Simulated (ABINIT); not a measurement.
## How the form of the self-energy moves the gap of Te2Mo (P6_3/mmc)

Wanted: the gap of Te2Mo (P6_3/mmc) under several approximations, with cost.

Main program and level: ABINIT 10.8.3; PBE and many-body steps on it, plane waves.

**What was measured.**

- Gap 0.96 ± 0.02 eV: smallest (indirect) quasiparticle gap from STS band onsets; scanning tunneling spectroscopy; 77 K; bulk crystal (um-thick flakes cleaved in ultrahigh vacuum) (“Surface transport and band gap structure of exfoliated 2H-MoTe2 crystals”, 2014, arxiv:1407.1219).

- Gap 1.06 eV: direct gap at K (A transition); photoreflectance; 295 K; bulk crystal (commercial Bridgman-grown bulk crystal) (“Photoacoustic and modulated reflectance studies of indirect and direct band gap in van der Waals crystals”, 2017, pmc:5684221).

- Gap 1.03 eV: direct optical gap (A exciton hot luminescence) from PL; photoluminescence; 300 K; bulk crystal (thick exfoliated flake, about 50 layers or more) (“Direct versus indirect band gap emission and exciton-exciton annihilation in atomically thin molybdenum ditelluride (MoTe2)”, 2016, arxiv:1602.03071).

- Gap 0.88 ± 0.05 eV: indirect optical gap from extrapolated square root of absorption; phonon energy not resolved; optical transmission spectroscopy; 300 K; bulk crystal (exfoliated flakes 32 nm to 20 um thick, from chemical vapour transport crystal) (“Surface transport and band gap structure of exfoliated 2H-MoTe2 crystals”, 2014, arxiv:1407.1219).

- Gap 0.94 eV: indirect optical gap from PL (phonon-assisted emission peak); photoluminescence; 300 K; bulk crystal (thick exfoliated flake, about 50 layers or more) (“Direct versus indirect band gap emission and exciton-exciton annihilation in atomically thin molybdenum ditelluride (MoTe2)”, 2016, arxiv:1602.03071).

This is a selection; 1 further report is not listed.

## Step 1: The starting structure

Symmetry: P6_3/mmc, No. 194, hexagonal system. Conventional cell: a = 3.518 Å, b = 3.518 Å, c = 13.974 Å, α = 90.00°, β = 90.00°, γ = 120.00°. Te has 3 Mo at 2.72 Å nearest. Nearest to Mo lie 6 Te at 2.72 Å. Farther neighbours and most contacts between anions are not listed.

The cell and positions come from the Crystallography Open Database and are kept as given unless a step says otherwise. Spin-orbit coupling is left out unless a step names it.

## Step 2: Empty states on the mesh, 3×3×1 mesh, 277 bands

This step: ABINIT 10.8.3; DFT, PBE, plane waves, norm-conserving pseudopotentials.

The sums over transitions need many empty states on a uniform mesh; this step solves for them.

run.abi reads:

```
acell 3*1.0 Angstrom
rprim 
  3.518200000003 -0.000000000001 0.000000000000
  -1.759100000001 3.046850575598 0.000000000000
  0.000000000000 0.000000000000 13.973600000000
ntypat 2
znucl 52 42
natom 6
typat 1 1 1 1 2 2
xred 
  0.333333333333 0.666666666667 0.621000000000
  0.666666666667 0.333333333333 0.121000000000
  0.333333333333 0.666666666667 0.879000000000
  0.666666666667 0.333333333333 0.379000000000
  0.333333333333 0.666666666667 0.250000000000
  0.666666666667 0.333333333333 0.750000000000
pp_dirpath "pseudos"
pseudos "Te.upf, Mo.upf"
ecut 36
ngkpt 3 3 1
nshiftk 1
shiftk 0 0 0
kptopt 1
chksymbreak 0
iscf -2
irdden 1
istwfk *1
nband 277
nbdbuf 24
tolwfr 1e-09
nstep 60
prtvol 0
indata_prefix "in"
outdata_prefix "out"
tmpdata_prefix "tmp"
```

Launch:

```sh
> OMP_NUM_THREADS=1 mpirun -n 8 abinit run.abi > log
```

Numbers of over 12 decimals in the logs are rounded to 6 here.

Log:

```text
.Version 10.8.3 of ABINIT. v10.8.2 released Aug 2026.

 Symmetries : space group P6_3/m m c (#194); Bravais hP (primitive hexag.)
[... echo of the input left out ...]
== DATASET  1 ==================================================================
-   mpi_nproc: 8, omp_nthreads: 1 (-1 if OMP is not activated)
-    --> not optimal distribution: autoparal keyword recommended in input file <--

--- !DatasetInfo
iteration_state: {dtset: 1, }
dimensions: {natom: 6, nkpt: 3, mband: 277, nsppol: 1, nspinor: 1, nspden: 1, mpw: 10515, }
cutoff_energies: {ecut:  36.0, pawecutdg:  -1.0, }
[...]
2.54615    2.54917    2.55321    2.58591    2.58591    2.60215    2.60215    2.61487
   2.61487    2.64642    2.64778    2.65420    2.65423    2.67443    2.68527    2.68723
   2.68810    2.69522    2.70234    2.71231    2.71346
 prteigrs : prtvol=0 or 1, do not print more k-points.

== END DATASET(S) ==============================================================
================================================================================

 -outvars: echo values of variables after computation  --------
            nband         277
             nkpt           3
          spgroup         194
 [... the other variables as echoed above ...]

 Calculation completed.
```

It took 3.2 min on 8 MPI ranks of Intel Xeon Platinum 8488C (Sapphire Rapids), shared host; peak memory 0.82 GiB.

Numbers from this step:

* gap: 0.9565 eV
* k of the valence top: 0, 0, 0
* k of the conduction bottom: 0.3333, 0.3333, 0
* least direct gap: 1.038 eV
* k points computed: 3
* lowest point of the top converged band, above the valence top: 60.4539 eV

On this mesh the gap is 0.956 eV.

The density comes from a self-consistent run that is not shown.

## Step 3: Screening, 3×3×1 mesh, 253 bands, screening to 152.4 eV

The RPA dielectric matrix is built and inverted for each q.

This step: RPA screening on PBE, plane waves, norm-conserving pseudopotentials.

run.abi: that of step 2 with these lines changed.

```diff
@@ -24,10 +24,11 @@
 chksymbreak 0
-iscf -2
-irdden 1
 istwfk *1
-nband 277
-nbdbuf 24
-tolwfr 1e-09
-nstep 60
-prtvol 0
+occopt 1
+irdwfk 1
+optdriver 3
+nband 253
+ecuteps 5.6
+inclvkb 2
+awtr 1
+symchi 1
 indata_prefix "in"
```

Log:

```text
.Version 10.8.3 of ABINIT. v10.8.2 released Aug 2026.

 Symmetries : space group P6_3/m m c (#194); Bravais hP (primitive hexag.)
[... echo of the input left out ...]
== DATASET  1 ==================================================================
-   mpi_nproc: 8, omp_nthreads: 1 (-1 if OMP is not activated)

--- !DatasetInfo
iteration_state: {dtset: 1, }
dimensions: {natom: 6, nkpt: 3, mband: 253, nsppol: 1, nspinor: 1, nspden: 1, mpw: 10515, }
cutoff_energies: {ecut:  36.0, pawecutdg:  -1.0, }
electrons: {nelect:   9.20000000E+01, charge:   0.00000000E+00, occopt:   1.00000000E+00, tsmear:   1.00000000E-02, }

 SCREENING: Calculation of the susceptibility and dielectric matrices

 Based on a program developped by R.W. Godby, V. Olevano, G. Onida, and L. Reining.
 Incorporated in ABINIT by V. Olevano, G.-M. Rignanese, and M. Torrent.
.Using double precision arithmetic ; gwpc =  8

[... cell and pseudopotentials left out ...]
--------------------------------------------------------------------------------

 ==== K-mesh for the wavefunctions ====
 Number of points in the irreducible wedge :     3
[... list of points left out ...]
 Together with 24 symmetry operations and time-reversal symmetry
 yields     9 points in the full Brillouin Zone.

 ==== Q-mesh for the screening function ====
 Number of points in the irreducible wedge :     3
[... list of points left out ...]
 Together with 24 symmetry operations and time-reversal symmetry
 yields     9 points in the full Brillouin Zone.

 setmesh: FFT mesh size selected  =    24x   24x  100
          total number of points  =        57600

 vcoul_init : cutoff-mode = AUXILIARY_FUNCTION
 q-points for optical limit:   1
     1)      0.000010    0.000020    0.000030

- screening: taking advantage of time-reversal symmetry
- Maximum band index for partially occupied states nbvw = 46
- Remaining bands to be divided among processors   nbcw = 207
- Number of bands treated by each node ~25

 Number of electrons calculated from density =   92.0000; Expected =   92.0000
 average of density, n =  0.091015
 r_s =    1.3791
 omega_plasma =   29.1012 [eV]

 calculating chi0 at frequencies [eV] :
  1    0.000000E+00    0.000000E+00
  2    0.000000E+00    2.910122E+01

--------------------------------------------------------------------------------
  q-point number  1        q = ( 0.000000, 0.000000, 0.000000) [r.l.u.]
--------------------------------------------------------------------------------
[... chi0 elements left out ...]
 For q-point:  0.000010 0.000020 0.000030
  dielectric constant =  20.2985
  dielectric constant without local fields =  23.1114

  Average fulfillment of the sum rule on Im[epsilon] for q-point    1 :     83.28  [%]
[... wings left out ...]
  q-point number  2        q = ( 0.333333, 0.000000, 0.000000) [r.l.u.]
--------------------------------------------------------------------------------
[... chi0 elements left out ...]
  Average fulfillment of the sum rule on Im[epsilon] for q-point    2 :     77.87  [%]

 [... 1 further q-points ...]
```

Elapsed: 85 s, on 8 MPI ranks; peak memory 3.1 GiB.

Numbers from this step:

| Property | Result |
| --- | --- |
| ε∞ with local fields, on this mesh, along the program's q direction | 20.30 |
| the same without local fields | 23.11 |
| plasma frequency | 29.10 eV |
| plane waves in the screening matrix | 665 |

Local fields lower ε∞ by 12 %. On a Γ-centred mesh this coarse the value itself is usually too large, while a short band sum pulls it down.

## Step 4: G0W0, Godby-Needs plasmon pole

The self-energy is evaluated for the states that the input lists, and the levels follow from it, in one-shot runs by the linearised quasiparticle equation.

This step: G0W0 on PBE, plane waves, norm-conserving pseudopotentials.

run.abi: that of step 3 with these lines changed.

```diff
@@ -27,8 +27,17 @@
 irdwfk 1
-optdriver 3
+optdriver 4
 nband 253
+gwcalctyp 0
+ecutsigx 36
+symsigma 1
+nkptgw 2
+kptgw 
+  0.0000000000 0.0000000000 0.0000000000
+  0.3333333333 0.3333333333 0.0000000000
+bdgw 
+  45 48
+  45 48
 ecuteps 5.6
-inclvkb 2
-awtr 1
-symchi 1
+irdscr 1
+ppmodel 1
 indata_prefix "in"
```

Log:

```text
.Version 10.8.3 of ABINIT. v10.8.2 released Aug 2026.

 Symmetries : space group P6_3/m m c (#194); Bravais hP (primitive hexag.)
[... echo of the input left out ...]
== DATASET  1 ==================================================================
-   mpi_nproc: 8, omp_nthreads: 1 (-1 if OMP is not activated)

--- !DatasetInfo
iteration_state: {dtset: 1, }
dimensions: {natom: 6, nkpt: 3, mband: 253, nsppol: 1, nspinor: 1, nspden: 1, mpw: 10515, }
cutoff_energies: {ecut:  36.0, pawecutdg:  -1.0, }
electrons: {nelect:   9.20000000E+01, charge:   0.00000000E+00, occopt:   1.00000000E+00, tsmear:   1.00000000E-02, }

 SIGMA: Calculation of the GW corrections

 Based on a program developped by R.W. Godby, V. Olevano, G. Onida, and L. Reining.
 Incorporated in ABINIT by V. Olevano, G.-M. Rignanese, and M. Torrent.
.Using double precision arithmetic ; gwpc =  8

[... cell and pseudopotentials left out ...]
--------------------------------------------------------------------------------

 ==== K-mesh for the wavefunctions ====
 Number of points in the irreducible wedge :     3
[... list of points left out ...]
 Together with 24 symmetry operations and time-reversal symmetry
 yields     9 points in the full Brillouin Zone.

 ==== Q-mesh for screening function ====
 Number of points in the irreducible wedge :     3
[... list of points left out ...]
 Together with 24 symmetry operations and time-reversal symmetry
 yields     9 points in the full Brillouin Zone.

 vcoul_init : cutoff-mode = AUXILIARY_FUNCTION
 q-points for optical limit:   1
     1)      0.000010    0.000020    0.000030
 setmesh: FFT mesh size selected  =    32x   32x  144
          total number of points  =       147456

 Number of electrons calculated from density =   92.0000; Expected =   92.0000
 average of density, n =  0.091015
 r_s =    1.3791
 omega_plasma =   29.1012 [eV]

 === KS Band Gaps ===
  >>>> For spin  1
   Minimum direct gap =   1.0377 [eV], located at k-point      :   0.3333  0.3333  0.0000
   Fundamental gap    =   0.9565 [eV], Top of valence bands at :   0.0000  0.0000  0.0000
                                       Bottom of conduction at :   0.3333  0.3333  0.0000
 SIGMA fundamental parameters:
 PLASMON POLE MODEL  1
 number of plane-waves for SigmaX                10361
 number of plane-waves for SigmaC and W            665
 number of plane-waves for wavefunctions         10361
 number of bands                                   253
 number of independent spin polarizations            1
 number of spinorial components                      1
 number of k-points in IBZ                           3
 number of q-points in IBZ                           3
 number of symmetry operations                      24
 number of k-points in BZ                            9
 number of q-points in BZ                            9
 number of frequencies for dSigma/dE                 9
 frequency step for dSigma/dE [eV]                0.25
 number of omega for Sigma on real axis              0
 max omega for Sigma on real axis  [eV]           0.00
 zcut for avoiding poles [eV]                     0.10

 EPSILON^-1 parameters (SCR file):
 dimension of the eps^-1 matrix on file            665
 dimension of the eps^-1 matrix used               665
 number of plane-waves for wavefunctions         10361
 number of bands                                   253
 number of q-points in IBZ                           3
 number of frequencies                               2
 number of real frequencies                          1
 number of imag frequencies                          1

 matrix elements of self-energy operator (all in [eV])

 Perturbative Calculation

--- !SelfEnergy_ee
iteration_state: {dtset: 1, }
kpoint     : [   0.000,    0.000,    0.000, ]
spin       : 1
KS_gap     :    2.886
QP_gap     :    2.720
Delta_QP_KS:   -0.166
data: !SigmaeeData |
     Band     E0 <VxcDFT>   SigX SigC(E0)      Z dSigC/dE  Sig(E)    E-E0       E
       45   7.652 -12.579 -15.438   1.761   0.797  -0.255 -13.454  -0.875   6.777
       46   7.987 -15.979 -16.763   0.786   0.772  -0.296 -15.977   0.002   7.989
       47  10.873 -14.174 -10.765  -3.617   0.789  -0.268 -14.338  -0.164  10.709
       48  10.873 -14.174 -10.765  -3.617   0.789  -0.268 -14.338  -0.164  10.709

--- !SelfEnergy_ee
iteration_state: {dtset: 1, }
kpoint     : [   0.333,    0.333,    0.000, ]
spin       : 1
KS_gap     :    1.038
QP_gap     :    1.519
Delta_QP_KS:    0.482
data: !SigmaeeData |
     Band     E0 <VxcDFT>   SigX SigC(E0)      Z dSigC/dE  Sig(E)    E-E0       E
       45   7.669 -15.398 -16.611   1.275   0.769  -0.301 -15.350   0.048   7.717
       46   7.906 -16.094 -17.248   1.253   0.767  -0.303 -16.018   0.076   7.982
       47   8.943 -16.955 -12.267  -3.957   0.763  -0.311 -16.397   0.558   9.501
       48   8.943 -16.955 -12.267  -3.957   0.763  -0.311 -16.397   0.558   9.501

== END DATASET(S) ==============================================================
================================================================================

 -outvars: echo values of variables after computation  --------
           etotal      0.0000000000E+00
            nband         253
             nkpt           3
          spgroup         194
 [... the other variables as echoed above ...]

 Calculation completed.
```

The job ended after 24 s (8 MPI ranks; peak memory 2.5 GiB; 3.2 min of CPU time).

Numbers from this step:

```
G0W0 gap on the points computed              : 1.512 eV
starting gap on the mesh                     : 0.9565 eV
k of the valence top                         : 0, 0, 0
k of the conduction bottom                   : 0.3333, 0.3333, 0
Z at the valence top                         : 0.772
Z at the conduction bottom                   : 0.763
least direct G0W0 gap on the computed points : 1.519 eV
```

The gap on the mesh goes from 0.96 eV to 1.51 eV, a correction of +0.56 eV.

## Step 5: G0W0, Hybertsen-Louie plasmon pole

run.abi: that of step 4 with these lines changed.

```diff
@@ -41,3 +41,3 @@
 irdscr 1
-ppmodel 1
+ppmodel 2
 indata_prefix "in"
```

Log:

```text
.Version 10.8.3 of ABINIT. v10.8.2 released Aug 2026.

 Symmetries : space group P6_3/m m c (#194); Bravais hP (primitive hexag.)
[... echo of the input left out ...]
== DATASET  1 ==================================================================
-   mpi_nproc: 8, omp_nthreads: 1 (-1 if OMP is not activated)

--- !DatasetInfo
iteration_state: {dtset: 1, }
dimensions: {natom: 6, nkpt: 3, mband: 253, nsppol: 1, nspinor: 1, nspden: 1, mpw: 10515, }
cutoff_energies: {ecut:  36.0, pawecutdg:  -1.0, }
electrons: {nelect:   9.20000000E+01, charge:   0.00000000E+00, occopt:   1.00000000E+00, tsmear:   1.00000000E-02, }

 SIGMA: Calculation of the GW corrections

 Based on a program developped by R.W. Godby, V. Olevano, G. Onida, and L. Reining.
 Incorporated in ABINIT by V. Olevano, G.-M. Rignanese, and M. Torrent.
.Using double precision arithmetic ; gwpc =  8

[... cell and pseudopotentials left out ...]
--------------------------------------------------------------------------------

 ==== K-mesh for the wavefunctions ====
 Number of points in the irreducible wedge :     3
[... list of points left out ...]
 Together with 24 symmetry operations and time-reversal symmetry
 yields     9 points in the full Brillouin Zone.

 ==== Q-mesh for screening function ====
 Number of points in the irreducible wedge :     3
[... list of points left out ...]
 Together with 24 symmetry operations and time-reversal symmetry
 yields     9 points in the full Brillouin Zone.

 vcoul_init : cutoff-mode = AUXILIARY_FUNCTION
 q-points for optical limit:   1
     1)      0.000010    0.000020    0.000030
 setmesh: FFT mesh size selected  =    32x   32x  144
          total number of points  =       147456

 Number of electrons calculated from density =   92.0000; Expected =   92.0000
[...]
number of omega for Sigma on real axis              0
 max omega for Sigma on real axis  [eV]           0.00
 zcut for avoiding poles [eV]                     0.10

 EPSILON^-1 parameters (SCR file):
 dimension of the eps^-1 matrix on file            665
 dimension of the eps^-1 matrix used               665
 number of plane-waves for wavefunctions         10361
 number of bands                                   253
 number of q-points in IBZ                           3
 number of frequencies                               2
 number of real frequencies                          1
 number of imag frequencies                          1

 matrix elements of self-energy operator (all in [eV])

 Perturbative Calculation

--- !SelfEnergy_ee
iteration_state: {dtset: 1, }
kpoint     : [   0.000,    0.000,    0.000, ]
spin       : 1
KS_gap     :    2.886
QP_gap     :    2.767
Delta_QP_KS:   -0.119
data: !SigmaeeData |
     Band     E0 <VxcDFT>   SigX SigC(E0)      Z dSigC/dE  Sig(E)    E-E0       E
       45   7.652 -12.579 -15.438   1.517   0.847  -0.181 -13.715  -1.136   6.516
       46   7.987 -15.979 -16.763   0.581   0.834  -0.199 -16.148  -0.169   7.818
       47  10.873 -14.174 -10.765  -3.750   0.844  -0.185 -14.462  -0.287  10.585
[...]
--- !SelfEnergy_ee
iteration_state: {dtset: 1, }
kpoint     : [   0.333,    0.333,    0.000, ]
spin       : 1
KS_gap     :    1.038
QP_gap     :    1.626
Delta_QP_KS:    0.588
data: !SigmaeeData |
     Band     E0 <VxcDFT>   SigX SigC(E0)      Z dSigC/dE  Sig(E)    E-E0       E
[...]
47   8.943 -16.955 -12.267  -4.114   0.829  -0.207 -16.479   0.476   9.419
       48   8.943 -16.955 -12.267  -4.114   0.829  -0.207 -16.479   0.476   9.419

== END DATASET(S) ==============================================================
================================================================================

 -outvars: echo values of variables after computation  --------
           etotal      0.0000000000E+00
            nband         253
             nkpt           3
          spgroup         194
 [... the other variables as echoed above ...]

 Calculation completed.
```

Wall time 24 s (8 MPI ranks); peak memory 2.4 GiB; 3.1 min of CPU time.

Numbers from this step:

```yaml
g0w0_gap_on_the_points_computed: 1.601 eV
starting_gap_on_the_mesh: 0.9565 eV
k_of_the_valence_top: 0, 0, 0
k_of_the_conduction_bottom: 0.3333, 0.3333, 0
z_at_the_valence_top: 0.834
z_at_the_conduction_bottom: 0.829
least_direct_g0w0_gap_on_the_computed_points: 1.626 eV
```

Against G0W0 in ABINIT (3×3×1 mesh, 253 bands, screening to 152.4 eV, Godby-Needs plasmon pole), the gap moves by +0.089 eV.

[end of part 1 of 2]

[Paths, hosts, dates, memory and timing lines, banners, echoed tables and standing remarks are left out of the program output.]

[Logs are printed without paths, hosts, clocks, repeated set-up lines and the standing remarks that a program may print on its own settings, such as how far it seeks lower states.]

[Runs of the session that timed out or met a known fault of the program may be left out.]

[Hosts, paths, dates, database ids (printed as entryN), source tags and the programs' standing remarks are cut or masked in the printed files.]

[G0W0 gaps are taken among the corrected bands and points alone; a level outside them can change the order at an edge.]

[Where the unnamed code stands beside ABINIT at settings called matched, ABINIT's density can come from a denser mesh and the files from another edition; pairs whose starting gaps differed by over 0.03 eV were left out, so agreement reads better than it is.]
